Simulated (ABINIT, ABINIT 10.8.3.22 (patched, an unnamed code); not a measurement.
# How the form of the self-energy moves the gap of BaLiF3 (Pm-3m)

Wanted: the gap of BaLiF3 (Pm-3m) under several approximations, with cost.

Method: LDA and many-body steps on it, plane waves, in ABINIT 10.8.3.22 (patched build).

## Step 1: The starting structure

Symmetry: Pm-3m, No. 221, cubic system. The conventional cell has a = 3.989 Å, b = 3.989 Å, c = 3.989 Å, α = 90.00°, β = 90.00°, γ = 90.00°. Nearest to Ba lie 12 F at 2.82 Å. Nearest to Li lie 6 F at 1.99 Å. Nearest to F lie 2 Li at 1.99 Å and 4 Ba at 2.82 Å. Farther neighbours and most contacts between anions are not listed.

As a file:

```cif
data_structure
_symmetry_space_group_name_H-M 'P 1'
_symmetry_Int_Tables_number 1
_cell_length_a 3.9886
_cell_length_b 3.9886
_cell_length_c 3.9886
_cell_angle_alpha 90.000
_cell_angle_beta 90.000
_cell_angle_gamma 90.000
_cell_volume 63.45
loop_
_atom_site_label
_atom_site_type_symbol
_atom_site_fract_x
_atom_site_fract_y
_atom_site_fract_z
_atom_site_occupancy
Ba1 Ba 0.00000 0.00000 0.00000 1
Li2 Li 0.50000 0.50000 0.50000 1
F3 F 0.00000 0.50000 0.50000 1
F4 F 0.50000 0.50000 0.00000 1
F5 F 0.50000 0.00000 0.50000 1
```

The cell and positions are those that the Materials Project relaxed with its own functionals (PBE, PBE+U or r2SCAN), kept fixed. Spin-orbit coupling is left out unless a step names it.

## Step 2: Empty states on the mesh, 2×2×2 mesh, 132 bands

This step: ABINIT 10.8.3.22 (patched build); DFT, LDA, plane waves, norm-conserving pseudopotentials.

The sums over transitions need many empty states on a uniform mesh; this step solves for them.

Input file run.abi:

```
acell 3*1.0 Angstrom
rprim 
  3.988581640000 0.000000000000 0.000000000000
  0.000000000000 3.988581640000 0.000000000000
  0.000000000000 0.000000000000 3.988581640000
ntypat 3
znucl 56 3 9
natom 5
typat 1 2 3 3 3
xred 
  0.000000000000 0.000000000000 0.000000000000
  0.500000000000 0.500000000000 0.500000000000
  0.000000000000 0.500000000000 0.500000000000
  0.500000000000 0.500000000000 0.000000000000
  0.500000000000 0.000000000000 0.500000000000
pp_dirpath "pseudos"
pseudos "Ba.upf, Li.upf, F.upf"
ecut 36
ngkpt 2 2 2
nshiftk 1
shiftk 0 0 0
kptopt 1
chksymbreak 0
iscf -2
irdden 1
istwfk *1
nband 132
nbdbuf 12
tolwfr 1e-09
nstep 60
prtvol 0
indata_prefix "in"
outdata_prefix "out"
tmpdata_prefix "tmp"
```

The run is started by

```sh
> abinit run.abi > log
```

Numbers of over 12 decimals in the logs are rounded to 6 here.

What it wrote:

```text
.Version 10.8.3.22 of ABINIT. v10.8.2 released Aug 2026.

 Symmetries : space group Pm -3 m (#221); Bravais cP (primitive cubic)
[... echo of the input left out ...]
== DATASET  1 ==================================================================
-   mpi_nproc: 1, omp_nthreads: -1 (-1 if OMP is not activated)

--- !DatasetInfo
iteration_state: {dtset: 1, }
dimensions: {natom: 5, nkpt: 4, mband: 132, nsppol: 1, nspinor: 1, nspden: 1, mpw: 4468, }
cutoff_energies: {ecut:  36.0, pawecutdg:  -1.0, }
[...]
2.80695    2.80695    2.80695    2.81625    2.81625    2.81625    2.87280    2.87280
   2.87280    2.92616    2.92616    2.92616    2.97024    2.97025    3.00937    3.00987
   3.02091    3.02134    3.02390    3.02416
 prteigrs : prtvol=0 or 1, do not print more k-points.

== END DATASET(S) ==============================================================
================================================================================

 -outvars: echo values of variables after computation  --------
            nband         132
             nkpt           4
          spgroup         221
 [... the other variables as echoed above ...]

 Calculation completed.
```

Wall time 2 min (1 MPI rank of Arm Neoverse V1, shared host); peak memory 0.11 GiB.

Numbers from this step:

```yaml
gap: 6.550 eV
k_of_the_valence_top: 0, 0, 0
k_of_the_conduction_bottom: 0, 0, 0
least_direct_gap: 6.550 eV
k_points_computed: 4
lowest_point_of_the_top_converged_band_above_the_valence_top: 73.5954 eV
```

On this mesh the gap is 6.550 eV.

The density comes from a self-consistent run that is not shown.

## Step 3: Screening, 2×2×2 mesh, 59 bands, screening to 114.3 eV

The RPA dielectric matrix is built and inverted for each q.

This step: RPA screening on LDA, plane waves, norm-conserving pseudopotentials.

run.abi, as its differences from that of step 2:

```diff
@@ -23,10 +23,11 @@
 chksymbreak 0
-iscf -2
-irdden 1
 istwfk *1
-nband 132
-nbdbuf 12
-tolwfr 1e-09
-nstep 60
-prtvol 0
+occopt 1
+irdwfk 1
+optdriver 3
+nband 59
+ecuteps 4.2
+inclvkb 2
+awtr 1
+symchi 1
 indata_prefix "in"
```

The run is started by

```sh
> abinit run.abi > log
```

What it wrote:

```text
.Version 10.8.3.22 of ABINIT. v10.8.2 released Aug 2026.

 Symmetries : space group Pm -3 m (#221); Bravais cP (primitive cubic)
[... echo of the input left out ...]
== DATASET  1 ==================================================================
-   mpi_nproc: 1, omp_nthreads: -1 (-1 if OMP is not activated)

--- !DatasetInfo
iteration_state: {dtset: 1, }
dimensions: {natom: 5, nkpt: 4, mband: 59, nsppol: 1, nspinor: 1, nspden: 1, mpw: 4468, }
cutoff_energies: {ecut:  36.0, pawecutdg:  -1.0, }
electrons: {nelect:   3.40000000E+01, charge:   0.00000000E+00, occopt:   1.00000000E+00, tsmear:   1.00000000E-02, }

 SCREENING: Calculation of the susceptibility and dielectric matrices

 Based on a program developped by R.W. Godby, V. Olevano, G. Onida, and L. Reining.
 Incorporated in ABINIT by V. Olevano, G.-M. Rignanese, and M. Torrent.
.Using double precision arithmetic ; gwpc =  8

[... cell and pseudopotentials left out ...]
--------------------------------------------------------------------------------

 ==== K-mesh for the wavefunctions ====
 Number of points in the irreducible wedge :     4
[... list of points left out ...]
 Together with 48 symmetry operations and time-reversal symmetry
 yields     8 points in the full Brillouin Zone.

 ==== Q-mesh for the screening function ====
 Number of points in the irreducible wedge :     4
[... list of points left out ...]
 Together with 48 symmetry operations and time-reversal symmetry
 yields     8 points in the full Brillouin Zone.

 setmesh: FFT mesh size selected  =    27x   27x   27
          total number of points  =        19683

 vcoul_init : cutoff-mode = AUXILIARY_FUNCTION
 q-points for optical limit:   1
     1)      0.000010    0.000020    0.000030

- screening: taking advantage of time-reversal symmetry
- Maximum band index for partially occupied states nbvw = 17
- Remaining bands to be divided among processors   nbcw = 42
- Number of bands treated by each node ~42

 Number of electrons calculated from density =   34.0000; Expected =   34.0000
 average of density, n =  0.079401
 r_s =    1.4433
 omega_plasma =   27.1812 [eV]

 calculating chi0 at frequencies [eV] :
  1    0.000000E+00    0.000000E+00
  2    0.000000E+00    2.718123E+01

--------------------------------------------------------------------------------
  q-point number  1        q = ( 0.000000, 0.000000, 0.000000) [r.l.u.]
--------------------------------------------------------------------------------
[... chi0 elements left out ...]
 For q-point:  0.000010 0.000020 0.000030
  dielectric constant =   2.6748
  dielectric constant without local fields =   2.8891

  Average fulfillment of the sum rule on Im[epsilon] for q-point    1 :     39.31  [%]
[... wings left out ...]
  q-point number  2        q = ( 0.500000, 0.000000, 0.000000) [r.l.u.]
--------------------------------------------------------------------------------
[... chi0 elements left out ...]
  Average fulfillment of the sum rule on Im[epsilon] for q-point    2 :     49.35  [%]

 [... 2 further q-points ...]
```

Run time: 23 s. Hardware: 1 MPI rank; peak memory 0.19 GiB.

This step gave:

- ε∞ with local fields, on this mesh, along the program's q direction: 2.675
- the same without local fields: 2.889
- plasma frequency: 27.18 eV
- plane waves in the screening matrix: 179

Local fields lower ε∞ by 7 %. On a Γ-centred mesh this coarse the value itself is usually too large, while a short band sum pulls it down.

## Step 4: G0W0, Godby-Needs plasmon pole

The self-energy is evaluated for the states that the input lists, and the levels follow from it, in one-shot runs by the linearised quasiparticle equation.

This step: G0W0 on LDA, plane waves, norm-conserving pseudopotentials.

run.abi, as its differences from that of step 3:

```diff
@@ -26,8 +26,15 @@
 irdwfk 1
-optdriver 3
+optdriver 4
 nband 59
+gwcalctyp 0
+ecutsigx 36
+symsigma 1
+nkptgw 1
+kptgw 
+  0.0000000000 0.0000000000 0.0000000000
+bdgw 
+  15 19
 ecuteps 4.2
-inclvkb 2
-awtr 1
-symchi 1
+irdscr 1
+ppmodel 1
 indata_prefix "in"
```

The run is started by

```sh
> abinit run.abi > log
```

What it wrote:

```text
.Version 10.8.3.22 of ABINIT. v10.8.2 released Aug 2026.

 Symmetries : space group Pm -3 m (#221); Bravais cP (primitive cubic)
[... echo of the input left out ...]
== DATASET  1 ==================================================================
-   mpi_nproc: 1, omp_nthreads: -1 (-1 if OMP is not activated)

--- !DatasetInfo
iteration_state: {dtset: 1, }
dimensions: {natom: 5, nkpt: 4, mband: 59, nsppol: 1, nspinor: 1, nspden: 1, mpw: 4468, }
cutoff_energies: {ecut:  36.0, pawecutdg:  -1.0, }
electrons: {nelect:   3.40000000E+01, charge:   0.00000000E+00, occopt:   1.00000000E+00, tsmear:   1.00000000E-02, }

 SIGMA: Calculation of the GW corrections

 Based on a program developped by R.W. Godby, V. Olevano, G. Onida, and L. Reining.
 Incorporated in ABINIT by V. Olevano, G.-M. Rignanese, and M. Torrent.
.Using double precision arithmetic ; gwpc =  8

[... cell and pseudopotentials left out ...]
--------------------------------------------------------------------------------

 ==== K-mesh for the wavefunctions ====
 Number of points in the irreducible wedge :     4
[... list of points left out ...]
 Together with 48 symmetry operations and time-reversal symmetry
 yields     8 points in the full Brillouin Zone.

 ==== Q-mesh for screening function ====
 Number of points in the irreducible wedge :     4
[... list of points left out ...]
 Together with 48 symmetry operations and time-reversal symmetry
 yields     8 points in the full Brillouin Zone.

 vcoul_init : cutoff-mode = AUXILIARY_FUNCTION
 q-points for optical limit:   1
     1)      0.000010    0.000020    0.000030
 setmesh: FFT mesh size selected  =    45x   45x   45
          total number of points  =        91125

 Number of electrons calculated from density =   34.0000; Expected =   34.0000
 average of density, n =  0.079401
 r_s =    1.4433
 omega_plasma =   27.1812 [eV]

 === KS Band Gaps ===
  >>>> For spin  1
   Minimum direct gap =   6.5504 [eV], located at k-point      :   0.0000  0.0000  0.0000
   Fundamental gap    =   6.5504 [eV], Top of valence bands at :   0.0000  0.0000  0.0000
                                       Bottom of conduction at :   0.0000  0.0000  0.0000
 SIGMA fundamental parameters:
 PLASMON POLE MODEL  1
 number of plane-waves for SigmaX                 4385
 number of plane-waves for SigmaC and W            179
 number of plane-waves for wavefunctions          4385
 number of bands                                    59
 number of independent spin polarizations            1
 number of spinorial components                      1
 number of k-points in IBZ                           4
 number of q-points in IBZ                           4
 number of symmetry operations                      48
 number of k-points in BZ                            8
 number of q-points in BZ                            8
 number of frequencies for dSigma/dE                 9
 frequency step for dSigma/dE [eV]                0.25
 number of omega for Sigma on real axis              0
 max omega for Sigma on real axis  [eV]           0.00
 zcut for avoiding poles [eV]                     0.10

 EPSILON^-1 parameters (SCR file):
 dimension of the eps^-1 matrix on file            179
 dimension of the eps^-1 matrix used               179
 number of plane-waves for wavefunctions          4385
 number of bands                                    59
 number of q-points in IBZ                           4
 number of frequencies                               2
 number of real frequencies                          1
 number of imag frequencies                          1

 matrix elements of self-energy operator (all in [eV])

 Perturbative Calculation

--- !SelfEnergy_ee
iteration_state: {dtset: 1, }
kpoint     : [   0.000,    0.000,    0.000, ]
spin       : 1
KS_gap     :    6.550
QP_gap     :    9.999
Delta_QP_KS:    3.448
data: !SigmaeeData |
     Band     E0 <VxcDFT>   SigX SigC(E0)      Z dSigC/dE  Sig(E)    E-E0       E
       15   1.789 -22.500 -29.824   5.468   0.805  -0.242 -23.995  -1.495   0.295
       16   1.789 -22.500 -29.824   5.468   0.805  -0.242 -23.995  -1.495   0.295
       17   1.789 -22.500 -29.824   5.468   0.805  -0.242 -23.995  -1.495   0.295
       18   8.340 -10.222  -4.967  -3.034   0.879  -0.137  -8.269   1.954  10.293
       19   8.340 -10.222  -4.967  -3.034   0.879  -0.137  -8.269   1.954  10.293

== END DATASET(S) ==============================================================
================================================================================

 -outvars: echo values of variables after computation  --------
           etotal      0.0000000000E+00
            nband          59
             nkpt           4
          spgroup         221
 [... the other variables as echoed above ...]

 Calculation completed.
```

Wall time 6.6 s (1 MPI rank); peak memory 0.22 GiB.

Numbers from this step:

| Property | Result |
| --- | --- |
| G0W0 gap on the points computed | 9.998 eV |
| starting gap on the mesh | 6.550 eV |
| k of the valence top | 0, 0, 0 |
| k of the conduction bottom | 0, 0, 0 |
| Z at the valence top | 0.805 |
| Z at the conduction bottom | 0.879 |
| least direct G0W0 gap on the computed points | 9.998 eV |

The gap on the mesh goes from 6.55 eV to 10.00 eV, a correction of +3.45 eV.

## Step 5: G0W0, Hybertsen-Louie plasmon pole

run.abi, as its differences from that of step 4:

```diff
@@ -38,3 +38,3 @@
 irdscr 1
-ppmodel 1
+ppmodel 2
 indata_prefix "in"
```

The run is started by

```sh
> abinit run.abi > log
```

What it wrote:

```text
.Version 10.8.3.22 of ABINIT. v10.8.2 released Aug 2026.

 Symmetries : space group Pm -3 m (#221); Bravais cP (primitive cubic)
[... echo of the input left out ...]
== DATASET  1 ==================================================================
-   mpi_nproc: 1, omp_nthreads: -1 (-1 if OMP is not activated)

--- !DatasetInfo
iteration_state: {dtset: 1, }
dimensions: {natom: 5, nkpt: 4, mband: 59, nsppol: 1, nspinor: 1, nspden: 1, mpw: 4468, }
cutoff_energies: {ecut:  36.0, pawecutdg:  -1.0, }
electrons: {nelect:   3.40000000E+01, charge:   0.00000000E+00, occopt:   1.00000000E+00, tsmear:   1.00000000E-02, }

 SIGMA: Calculation of the GW corrections

 Based on a program developped by R.W. Godby, V. Olevano, G. Onida, and L. Reining.
 Incorporated in ABINIT by V. Olevano, G.-M. Rignanese, and M. Torrent.
.Using double precision arithmetic ; gwpc =  8

[... cell and pseudopotentials left out ...]
--------------------------------------------------------------------------------

 ==== K-mesh for the wavefunctions ====
 Number of points in the irreducible wedge :     4
[... list of points left out ...]
 Together with 48 symmetry operations and time-reversal symmetry
 yields     8 points in the full Brillouin Zone.

 ==== Q-mesh for screening function ====
 Number of points in the irreducible wedge :     4
[... list of points left out ...]
 Together with 48 symmetry operations and time-reversal symmetry
 yields     8 points in the full Brillouin Zone.

 vcoul_init : cutoff-mode = AUXILIARY_FUNCTION
 q-points for optical limit:   1
     1)      0.000010    0.000020    0.000030
 setmesh: FFT mesh size selected  =    45x   45x   45
          total number of points  =        91125

 Number of electrons calculated from density =   34.0000; Expected =   34.0000
[...]
number of q-points in IBZ                           4
 number of symmetry operations                      48
 number of k-points in BZ                            8
 number of q-points in BZ                            8
 number of frequencies for dSigma/dE                 9
 frequency step for dSigma/dE [eV]                0.25
 number of omega for Sigma on real axis              0
 max omega for Sigma on real axis  [eV]           0.00
 zcut for avoiding poles [eV]                     0.10

 EPSILON^-1 parameters (SCR file):
 dimension of the eps^-1 matrix on file            179
 dimension of the eps^-1 matrix used               179
 number of plane-waves for wavefunctions          4385
 number of bands                                    59
 number of q-points in IBZ                           4
 number of frequencies                               2
 number of real frequencies                          1
 number of imag frequencies                          1

 matrix elements of self-energy operator (all in [eV])

 Perturbative Calculation

--- !SelfEnergy_ee
iteration_state: {dtset: 1, }
kpoint     : [   0.000,    0.000,    0.000, ]
spin       : 1
KS_gap     :    6.550
QP_gap     :   10.575
Delta_QP_KS:    4.024
data: !SigmaeeData |
     Band     E0 <VxcDFT>   SigX SigC(E0)      Z dSigC/dE  Sig(E)    E-E0       E
       15   1.789 -22.500 -29.824   4.950   0.878  -0.139 -24.583  -2.084  -0.294
       16   1.789 -22.500 -29.824   4.950   0.878  -0.139 -24.583  -2.084  -0.294
       17   1.789 -22.500 -29.824   4.950   0.878  -0.139 -24.583  -2.084  -0.294
       18   8.340 -10.222  -4.967  -3.127   0.911  -0.097  -8.282   1.940  10.280
       19   8.340 -10.222  -4.967  -3.127   0.911  -0.097  -8.282   1.940  10.280

== END DATASET(S) ==============================================================
================================================================================

 -outvars: echo values of variables after computation  --------
           etotal      0.0000000000E+00
            nband          59
             nkpt           4
          spgroup         221
 [... the other variables as echoed above ...]

 Calculation completed.
```

Wall time 6.2 s (1 MPI rank); peak memory 0.23 GiB.

This step gave:

```
G0W0 gap on the points computed              : 10.57 eV
starting gap on the mesh                     : 6.550 eV
k of the valence top                         : 0, 0, 0
k of the conduction bottom                   : 0, 0, 0
Z at the valence top                         : 0.878
Z at the conduction bottom                   : 0.911
least direct G0W0 gap on the computed points : 10.57 eV
```

Against G0W0 in ABINIT (2×2×2 mesh, 59 bands, screening to 114.3 eV, Godby-Needs plasmon pole), the gap moves by +0.576 eV.

## Step 6: G0W0, von der Linden-Horsch plasmon pole

run.abi, as its differences from that of step 5:

```diff
@@ -38,3 +38,3 @@
 irdscr 1
-ppmodel 2
+ppmodel 3
 indata_prefix "in"
```

The run is started by

```sh
> abinit run.abi > log
```

What it wrote:

```text
.Version 10.8.3.22 of ABINIT. v10.8.2 released Aug 2026.

 Symmetries : space group Pm -3 m (#221); Bravais cP (primitive cubic)
[... echo of the input left out ...]
== DATASET  1 ==================================================================
-   mpi_nproc: 1, omp_nthreads: -1 (-1 if OMP is not activated)

--- !DatasetInfo
iteration_state: {dtset: 1, }
dimensions: {natom: 5, nkpt: 4, mband: 59, nsppol: 1, nspinor: 1, nspden: 1, mpw: 4468, }
cutoff_energies: {ecut:  36.0, pawecutdg:  -1.0, }
[...]
17   1.789 -22.500 -29.824   5.437   0.876  -0.142 -24.152  -1.653   0.137
       18   8.340 -10.222  -4.967  -3.195   0.912  -0.097  -8.343   1.879  10.219
       19   8.340 -10.222  -4.967  -3.195   0.912  -0.097  -8.343   1.879  10.219

== END DATASET(S) ==============================================================
================================================================================

 -outvars: echo values of variables after computation  --------
           etotal      0.0000000000E+00
            nband          59
             nkpt           4
          spgroup         221
 [... the other variables as echoed above ...]

 Calculation completed.
```

Elapsed: 4.9 s, on 1 MPI rank; peak memory 0.23 GiB.

Numbers from this step:

| Quantity | Value |
| --- | --- |
| G0W0 gap on the points computed | 10.08 eV |
| starting gap on the mesh | 6.550 eV |
| k of the valence top | 0, 0, 0 |
| k of the conduction bottom | 0, 0, 0 |
| least direct G0W0 gap on the computed points | 10.08 eV |

Against G0W0 in ABINIT (2×2×2 mesh, 59 bands, screening to 114.3 eV, Godby-Needs plasmon pole), the gap moves by +0.084 eV.

(Continued in part 2 of 2.)

[Paths, hosts, dates, memory and timing lines, banners, echoed tables and standing remarks are left out of the program output.]

[Logs are printed without paths, hosts, clocks, repeated set-up lines and the standing remarks that a program may print on its own settings, such as how far it seeks lower states.]

[Runs of the session that timed out or met a known fault of the program may be left out.]

[Hosts, paths, dates, database ids (printed as entryN), source tags and the programs' standing remarks are cut or masked in the printed files.]

[G0W0 gaps are taken among the corrected bands and points alone; a level outside them can change the order at an edge.]

[Where the unnamed code stands beside ABINIT at settings called matched, ABINIT's density can come from a denser mesh and the files from another edition; pairs whose starting gaps differed by over 0.03 eV were left out, so agreement reads better than it is.]
